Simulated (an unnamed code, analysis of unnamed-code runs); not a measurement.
# Preparing Li3VO4 (Pmn2_1) as a host crystal, part 2 of 3

Aim: the runs on the perfect crystal Li3VO4 (Pmn2_1) that a defect calculation needs first.

unnamed code; plane-wave PAW DFT, LDA; relaxation of the host's cell and atoms (the session's first sound run).

So far: The structure; Host cell relaxation; Primitive cell on a dense mesh.

### Step 4. Self-consistent run

This step: plane-wave PAW DFT, LDA; single point of the defect-free supercell, a test of its k-points (unnamed code).

System of this step: Li3VO4 (Pmn2_1). The structure is orthorhombic, space group Pmn2_1 (No. 31). The conventional cell has a = 6.188 Å, b = 5.328 Å, c = 4.815 Å, α = 90.00°, β = 90.00°, γ = 90.00°. Nearest to Li lie 4 O at 1.90 to 1.93 Å. Nearest to Li lie 4 O at 1.93 to 1.94 Å. Nearest to V lie 4 O at 1.70 to 1.71 Å. O has 1 V at 1.71 Å and 3 Li at 1.91 to 1.93 Å nearest. Nearest to O lie 1 V at 1.70 Å and 3 Li at 1.90 to 1.93 Å. Nearest to O lie 1 V at 1.70 Å and 3 Li at 1.92 to 1.94 Å. Farther neighbours and most contacts between anions are not listed.

File pristine.sampling/input.yaml:

```yaml
crystal:
  lattice:
    - [0.0, 5.3281040998, 4.8145778224]
    - [6.1884963874, 0.0, 4.8145778224]
    - [6.1884963874, 5.3281040998, 0.0]
  atoms:
    - { symbol: Li, position: [0.2153083093, 0.7955564513, 0.4518685502] }
    - { symbol: Li, position: [0.7153083093, 0.2955564513, 0.9518685502] }
    - { symbol: Li, position: [0.2955564513, 0.2153083093, 0.0372666891] }
    - { symbol: Li, position: [0.7955564513, 0.7153083093, 0.5372666891] }
    - { symbol: Li, position: [0.0481314498, 0.4627333109, 0.2846916907] }
    - { symbol: Li, position: [0.5481314498, 0.9627333109, 0.7846916907] }
    - { symbol: Li, position: [0.4627333109, 0.5481314498, 0.2044435487] }
    - { symbol: Li, position: [0.9627333109, 0.0481314498, 0.7044435487] }
    - { symbol: Li, position: [0.340324451, 0.6709659287, 0.8290340713] }
    - { symbol: Li, position: [0.840324451, 0.1709659287, 0.3290340713] }
    - { symbol: Li, position: [0.1709659287, 0.340324451, 0.659675549] }
    - { symbol: Li, position: [0.6709659287, 0.840324451, 0.159675549] }
    - { symbol: V, position: [0.0852151253, 0.9162824365, 0.0837175635] }
    - { symbol: V, position: [0.5852151253, 0.4162824365, 0.5837175635] }
    - { symbol: V, position: [0.4162824365, 0.0852151253, 0.4147848747] }
    - { symbol: V, position: [0.9162824365, 0.5852151253, 0.9147848747] }
    - { symbol: O, position: [0.1024748333, 0.0087914442, 0.218275053] }
    - { symbol: O, position: [0.6024748333, 0.5087914442, 0.718275053] }
    - { symbol: O, position: [0.4099699369, 0.2387498163, 0.7612501837] }
    - { symbol: O, position: [0.9099699369, 0.7387498163, 0.2612501837] }
    - { symbol: O, position: [0.3295413305, 0.781724947, 0.9912085558] }
    - { symbol: O, position: [0.8295413305, 0.281724947, 0.4912085558] }
    - { symbol: O, position: [0.0087914442, 0.6024748333, 0.6704586695] }
    - { symbol: O, position: [0.5087914442, 0.1024748333, 0.1704586695] }
    - { symbol: O, position: [0.281724947, 0.3295413305, 0.3975251667] }
    - { symbol: O, position: [0.781724947, 0.8295413305, 0.8975251667] }
    - { symbol: O, position: [0.1226574072, 0.487368822, 0.012631178] }
    - { symbol: O, position: [0.6226574072, 0.987368822, 0.512631178] }
    - { symbol: O, position: [0.487368822, 0.6226574072, 0.3773425928] }
    - { symbol: O, position: [0.987368822, 0.1226574072, 0.8773425928] }
    - { symbol: O, position: [0.2387498163, 0.9099699369, 0.5900300631] }
    - { symbol: O, position: [0.7387498163, 0.4099699369, 0.0900300631] }
basis:
  ecutwfc: 420
  xc_grid: 2
hamiltonian:
  xc: lda
kpoints:
  mp_grid: { grid: [1, 1, 1] }
scf:
  occupations: { method: fermi_dirac, width: 0.01 }
  max_iter: 80
```

The run is started by

```bash
> dft run input.yaml --threads 4 --pin off --max-ram 7536MiB --backend cpu --events-out ev --progress --plain --runs-dir out
```

Numbers of over 12 decimals in the logs are rounded to 6 here.

Output:

```text
[...]
Crystal: 32 atoms, lattice volume = 317.502 Å³
Basis set: ecut = 420 eV, 6149 PW (Γ), exchange–correlation on 96×108×120 points (8 copies of the dense FFT grid, shifted against one another)
Bands: 124, of which v1, the nominal top of the filled ones, is band 92 counted from 1 (91 counted from 0)
Symmetry: 8 space group operations
[...]
k-points: 1
[...]
SCF iter   1: F=—  HF=-22782.924020 eV  |F-HF|=—  |Δ(HF+E_count)|=         —  Δρ=1.55e-2  dr2=6.62e-1  ethr=1.77e-3  ⟨swp⟩=6.0  Hψ=441  notcnv=0  defer=11
[...]
SCF iter   9: F=-22782.702402 eV  HF=-22782.702402 eV  |F-HF|=1.95e-7  |Δ(HF+E_count)|=   1.53e-7  Δρ=8.17e-6  dr2=2.30e-7  ethr=1.73e-10  ⟨swp⟩=2.0  Hψ=202  notcnv=0
SCF 1 converged in 9 iterations: F = -22782.702402 eV  dr2 = 2.30e-7
[...]
SCF converged after 9 iterations
Free energy (F): -22782.702402 eV
[...]
Internal energy: -22782.702402 eV  (E = F + TS)
E sigma→0 (E₀):  -22782.702402 eV
Fermi energy:    5.287755 eV
[...]
```

Wall time 0.62 s (4 threads of Intel Xeon Platinum 8559C (Emerald Rapids), shared host); peak memory 0.48 GiB; 1.8 s of CPU time.

This step gave:

- energy over dense mesh: 0.008291 eV/atom

### Step 5. Defect free supercell relaxed from its symmetric sites

This cell, the one that will hold the defects, is built from the relaxed host. Its coarser k-points can move the atoms a little, so it is relaxed from the symmetric sites, as the reference for the test of stability.

This step: plane-wave PAW DFT, LDA; relaxation of the defect-free supercell from its symmetric sites (unnamed code).

pristine.symmetric/input.yaml, as its differences from pristine.sampling/input.yaml of step 4:

```diff
@@ -48 +48,12 @@
   max_iter: 80
+output:
+  forces: true
+relax:
+  f_tol: 0.01
+  max_steps: 60
+  escape_saddle: false
+checkpoint:
+  write: "../pristine.symmetric.run"
+  compress: false
+  write_wavefunctions: false
+  write_every: 100000
```

Output:

```text
[...]
Crystal: 32 atoms, lattice volume = 317.502 Å³
Basis set: ecut = 420 eV, 6149 PW (Γ), exchange–correlation on 96×108×120 points (8 copies of the dense FFT grid, shifted against one another)
Bands: 124, of which v1, the nominal top of the filled ones, is band 92 counted from 1 (91 counted from 0)
Symmetry: 8 space group operations
[...]
k-points: 1
[...]
SCF iter   1: F=—  HF=-22782.924020 eV  |F-HF|=—  |Δ(HF+E_count)|=         —  Δρ=1.55e-2  dr2=6.62e-1  ethr=1.77e-3  ⟨swp⟩=6.0  Hψ=441  notcnv=0  defer=11
[...]
SCF iter   8: F=-22782.702402 eV  HF=-22782.702402 eV  |F-HF|=1.68e-9  |Δ(HF+E_count)|=   2.64e-6  Δρ=9.86e-6  dr2=4.90e-7  ethr=1.36e-9  ⟨swp⟩=3.0  Hψ=312  notcnv=0
SCF 1 converged in 8 iterations: F = -22782.702402 eV  dr2 = 4.90e-7
[...]
relax step   1: F+E_penalty+E_count = -22782.70240156 eV  Δ(F+E_penalty+E_count) = +0.000e0 eV  max|allowed force component| = 9.831e-2 eV/Å  Δτ_max = 0.0000 Å  (8 SCF iters, dr2 threshold 2.50e-6 eV, accepted)
[...]
relax step   2: F+E_penalty+E_count = -22782.70802471 eV  Δ(F+E_penalty+E_count) = -5.623e-3 eV  max|allowed force component| = 5.386e-2 eV/Å  Δτ_max = 0.0113 Å  (6 SCF iters, dr2 threshold 6.04e-7 eV, accepted)
relax step   3: F+E_penalty+E_count = -22782.71099261 eV  Δ(F+E_penalty+E_count) = -2.968e-3 eV  max|allowed force component| = 1.063e-2 eV/Å  Δτ_max = 0.0128 Å  (7 SCF iters, dr2 threshold 1.81e-7 eV, accepted)
SCF iter   1: F=—  HF=-22782.711089 eV  |F-HF|=—  |Δ(HF+E_count)|=         —  Δρ=1.25e-4  dr2=5.86e-5  ethr=8.52e-8  ⟨swp⟩=2.0  Hψ=246  notcnv=0  defer=24
[...]
SCF iter   6: F=-22782.711059 eV  HF=-22782.711059 eV  |F-HF|=6.40e-10  |Δ(HF+E_count)|=   1.34e-8  Δρ=1.85e-6  dr2=1.05e-8  ethr=5.43e-11  ⟨swp⟩=3.0  Hψ=308  notcnv=0
SCF 4 converged in 6 iterations: F = -22782.711059 eV  dr2 = 1.05e-8
relax step   4: F+E_penalty+E_count = -22782.71105907 eV  Δ(F+E_penalty+E_count) = -6.646e-5 eV  max|allowed force component| = 4.848e-3 eV/Å  Δτ_max = 0.0017 Å  (6 SCF iters, accepted)
SCF converged after 6 iterations
Free energy (F): -22782.711059 eV
[...]
Internal energy: -22782.711059 eV  (E = F + TS)
E sigma→0 (E₀):  -22782.711059 eV
Fermi energy:    5.296255 eV
[...]
--- Forces (eV/Å), atoms counted from 1 ---
  atom   1  Li    -0.00004571     0.00018269    -0.00060863
  atom   2  Li    -0.00004571     0.00018269    -0.00060863
  atom   3  Li     0.00004571    -0.00018269    -0.00060863
  atom   4  Li     0.00004571    -0.00018269    -0.00060863
  atom   5  Li    -0.00004571    -0.00018269    -0.00060863
  atom   6  Li    -0.00004571    -0.00018269    -0.00060863
  atom   7  Li     0.00004571     0.00018269    -0.00060863
  atom   8  Li     0.00004571     0.00018269    -0.00060863
  atom   9  Li     0.00000000     0.00032629     0.00033159
  atom  10  Li     0.00000000     0.00032629     0.00033159
  atom  11  Li     0.00000000    -0.00032629     0.00033159
  atom  12  Li     0.00000000    -0.00032629     0.00033159
  atom  13  V      0.00000000    -0.00141603    -0.00484817
  atom  14  V      0.00000000    -0.00141603    -0.00484817
  atom  15  V      0.00000000     0.00141603    -0.00484817
  atom  16  V      0.00000000     0.00141603    -0.00484817
  atom  17  O      0.00028915     0.00003386     0.00102095
  atom  18  O      0.00028915     0.00003386     0.00102095
  atom  19  O     -0.00000000    -0.00064050     0.00281483
  atom  20  O     -0.00000000    -0.00064050     0.00281483
  atom  21  O     -0.00028915     0.00003386     0.00102095
  atom  22  O     -0.00028915     0.00003386     0.00102095
  atom  23  O     -0.00028915    -0.00003386     0.00102095
  atom  24  O     -0.00028915    -0.00003386     0.00102095
  atom  25  O      0.00028915    -0.00003386     0.00102095
  atom  26  O      0.00028915    -0.00003386     0.00102095
  atom  27  O      0.00000000     0.00084129     0.00087509
  atom  28  O      0.00000000     0.00084129     0.00087509
  atom  29  O     -0.00000000    -0.00084129     0.00087509
  atom  30  O     -0.00000000    -0.00084129     0.00087509
  atom  31  O      0.00000000     0.00064050     0.00281483
  atom  32  O      0.00000000     0.00064050     0.00281483
  max |Σ_I F_I| component: 8.10e-6 eV/Å
--- Relaxed structure (4 steps of the walk, 4 accepted, 0 SCFs on fresh bases) ---
  F+E_penalty+E_count = -22782.71105907 eV   max|allowed force component| = 4.848e-3 eV/Å
  atoms:
    - { symbol: Li, position: [0.216621, 0.794132, 0.452969] }
    - { symbol: Li, position: [0.716621, 0.294132, 0.952969] }
    - { symbol: Li, position: [0.294132, 0.216621, 0.036277] }
    - { symbol: Li, position: [0.794132, 0.716621, 0.536277] }
    - { symbol: Li, position: [0.047031, 0.463723, 0.283379] }
    - { symbol: Li, position: [0.547031, 0.963723, 0.783379] }
    - { symbol: Li, position: [0.463723, 0.547031, 0.205868] }
    - { symbol: Li, position: [0.963723, 0.047031, 0.705868] }
    - { symbol: Li, position: [0.340801, 0.669307, 0.830693] }
    - { symbol: Li, position: [0.840801, 0.169307, 0.330693] }
    - { symbol: Li, position: [0.169307, 0.340801, 0.659199] }
    - { symbol: Li, position: [0.669307, 0.840801, 0.159199] }
    - { symbol: V, position: [0.086189, 0.915185, 0.084815] }
    - { symbol: V, position: [0.586189, 0.415185, 0.584815] }
    - { symbol: V, position: [0.415185, 0.086189, 0.413811] }
    - { symbol: V, position: [0.915185, 0.586189, 0.913811] }
    - { symbol: O, position: [0.103094, 0.007230, 0.219844] }
    - { symbol: O, position: [0.603094, 0.507230, 0.719844] }
    - { symbol: O, position: [0.408610, 0.240067, 0.759933] }
    - { symbol: O, position: [0.908610, 0.740067, 0.259933] }
    - { symbol: O, position: [0.330168, 0.780156, 0.992770] }
    - { symbol: O, position: [0.830168, 0.280156, 0.492770] }
    - { symbol: O, position: [0.007230, 0.603094, 0.669832] }
    - { symbol: O, position: [0.507230, 0.103094, 0.169832] }
    - { symbol: O, position: [0.280156, 0.330168, 0.396906] }
    - { symbol: O, position: [0.780156, 0.830168, 0.896906] }
    - { symbol: O, position: [0.122635, 0.490848, 0.009152] }
    - { symbol: O, position: [0.622635, 0.990848, 0.509152] }
    - { symbol: O, position: [0.490848, 0.622635, 0.377365] }
    - { symbol: O, position: [0.990848, 0.122635, 0.877365] }
    - { symbol: O, position: [0.240067, 0.908610, 0.591390] }
    - { symbol: O, position: [0.740067, 0.408610, 0.091390] }
```

Run time: 2 s. Hardware: 4 threads; peak memory 0.51 GiB; 6.2 s of CPU time.

Relaxation path:

```tsv
step	energy less that of the first step (eV)	largest force component (eV/Å)
1	0.0000	0.0983
2	-0.0056	0.0539
3	-0.0086	0.0106
4	-0.0087	0.0048
```

Forces are held to the 8 operations that the run works with; a distortion that breaks them can't arise in this run.

The atoms that moved most (Å):

```tsv
atom	dx	dy	dz	length
O30	0.000	0.019	0.017	0.025
O27	0.000	-0.019	0.017	0.025
O29	0.000	0.019	0.017	0.025
O28	0.000	-0.019	0.017	0.025
O20	0.000	-0.014	0.000	0.014
O19	0.000	-0.014	0.000	0.014
O31	0.000	0.014	0.000	0.014
O32	0.000	0.014	0.000	0.014
```

Final coordinates:

```xyz
32
Lattice="0.0000 5.3281 4.8146 6.1885 0.0000 4.8146 6.1885 5.3281 0.0000" Properties=species:S:1:pos:R:3 pbc="T T T"
Li    7.7177    3.5676    4.8664
Li    7.7177    8.8957    4.8664
Li    1.5651    1.7605    2.4591
Li    7.7536    7.0886    7.2736
Li    4.6234    1.7605    2.4591
Li   10.8119    7.0886    7.2736
Li    4.6593    3.5676    4.8664
Li    4.6593    8.8957    4.8664
Li    9.2827    6.2418    4.8632
Li    3.0942    6.2418    4.8632
Li    6.1885    4.4144    2.4560
Li    6.1885    4.4144    7.2705
V     6.1885    0.9111    4.8212
V     6.1885    6.2392    4.8212
V     3.0942    4.4170    2.4139
V     9.2827    9.7451    7.2285
O     1.4052    1.7206    0.5312
O     7.5937    7.0488    5.3457
O     6.1885    6.2261    3.1231
O     6.1885    6.2261    7.9377
O    10.9717    7.0488    5.3457
O     4.7832    7.0488    5.3457
O     7.8775    3.6075    2.9384
O     1.6890    3.6075    2.9384
O     4.4995    3.6075    2.9384
O    10.6880    8.9356    7.7530
O     3.0942    0.7022    2.9537
O     9.2827    6.0303    7.7682
O     6.1885    4.6259    5.3610
O     6.1885    9.9540    5.3610
O     9.2827    4.4301    5.5304
O     3.0942    4.4301    5.5304
```

The relaxation ends 0.3 meV an atom lower, with a largest force component of 0.0048 eV/Å.

(Continued in part 3 of 3.)

[Logs are printed without paths, hosts, clocks, repeated set-up lines and the standing remarks that a program may print on its own settings, such as how far it seeks lower states.]

[Hosts, paths, dates, database ids (printed as entryN), source tags and the programs' standing remarks are cut or masked in the printed files.]

[Runs of the host that timed out are not shown.]

[For some hosts the program warned that the k-mesh of the response run may be too coarse for force constants and the static dielectric constant; such warnings are not always shown.]
